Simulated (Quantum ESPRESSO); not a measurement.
Computed results, one entry a study.

## KI (Fm-3m): zone-centre phonons

Symmetry: Fm-3m, No. 225, cubic system. The conventional cell has a = 6.817 Å, b = 6.817 Å, c = 6.817 Å, α = 90.00°, β = 90.00°, γ = 90.00°. K has 6 I at 3.41 Å nearest. Nearest to I lie 6 K at 3.41 Å. Farther neighbours and most contacts between anions are not listed.

```yaml
method: DFT LDA, scalar-relativistic, plane waves, PseudoDojo norm-conserving pseudopotentials
program: Quantum ESPRESSO 7.5
settings_of_one_run: cutoff 72 Ry, 6×6×6 k-mesh, fixed occupations, response threshold 1.00e-18, field response on, q point (0, 0, 0)
notes: Left out of this account: PBE with PseudoDojo NC, since it is gradient-corrected and no frozen-mode check or second program bears its response out; PBEsol with PseudoDojo NC, since it is gradient-corrected and no frozen-mode check or second program bears its response out. What is said of the levels holds for those shown. These are harmonic frequencies at zero temperature: anharmonic shifts and linewidths and thermal expansion are left out. Spin-orbit coupling is left out, which can matter for the heavy elements here.
space_group_after_relaxation: Fm-3m
volume_per_atom: 39.6 Å³
gap_on_the_k_mesh: 3.87 eV
highest_optical_zone_centre_mode_no_lo_to_term: 114.8 cm⁻¹
highest_mode_moved_by_the_lo_to_term: 146 cm⁻¹
mean_high_frequency_dielectric_constant: 3.13
largest_born_charge_in_size_third_of_the_trace: 1.11 e
mean_static_dielectric_constant: 5.07
imaginary_optical_modes_at_the_zone_centre_no_q_mesh_in_this_session: none
```

At the LDA level the optical modes of KI (Fm-3m) at the zone centre (no LO-TO term) lie at 115 cm⁻¹. Along the directions run, the highest mode that the macroscopic field moves lies at 146 cm⁻¹.

Wall times in the study that this comes from, which may hold more runs than are used here (LDA, KI, 2 atoms), on shared hosts:

| program | run | k-mesh | cutoff | hardware | runs | wall time |
| --- | --- | --- | --- | --- | --- | --- |
| Quantum ESPRESSO's pw.x | SCF | 4×4×4 | 72 Ry | 4 MPI ranks of Intel Xeon 6975P-C (Granite Rapids) | 1 | 2.5 s |
| Quantum ESPRESSO's pw.x | cell relaxation | 6×6×6 | 86 Ry | 4 MPI ranks of Intel Xeon 6975P-C (Granite Rapids) | 1 | 46 s |
| Quantum ESPRESSO's pw.x | SCF | 6×6×6 | 72 Ry | 4 MPI ranks of Intel Xeon 6975P-C (Granite Rapids) | 1 | 3.9 s |
| Quantum ESPRESSO's ph.x | phonons by linear response | 6×6×6 | 72 Ry | 4 MPI ranks of Intel Xeon 6975P-C (Granite Rapids) | 1 | 57 s |
| Quantum ESPRESSO's dynmat.x | zone-centre modes, IR and Raman | 6×6×6 | 72 Ry | 1 thread of Intel Xeon 6975P-C (Granite Rapids) | 2 | 0.63 to 0.65 s each |

Each time is that of one step. Some steps read the files of earlier runs, which need not all be listed here.

[Host names and launcher messages were left out of these logs when they were recorded.]

[Logs are printed without paths, hosts, clocks, repeated set-up lines and the standing remarks that a program may print on its own settings, such as how far it seeks lower states.]

[Hosts, paths, dates, database ids (printed as entryN), source tags and the programs' standing remarks are cut or masked in the printed files.]
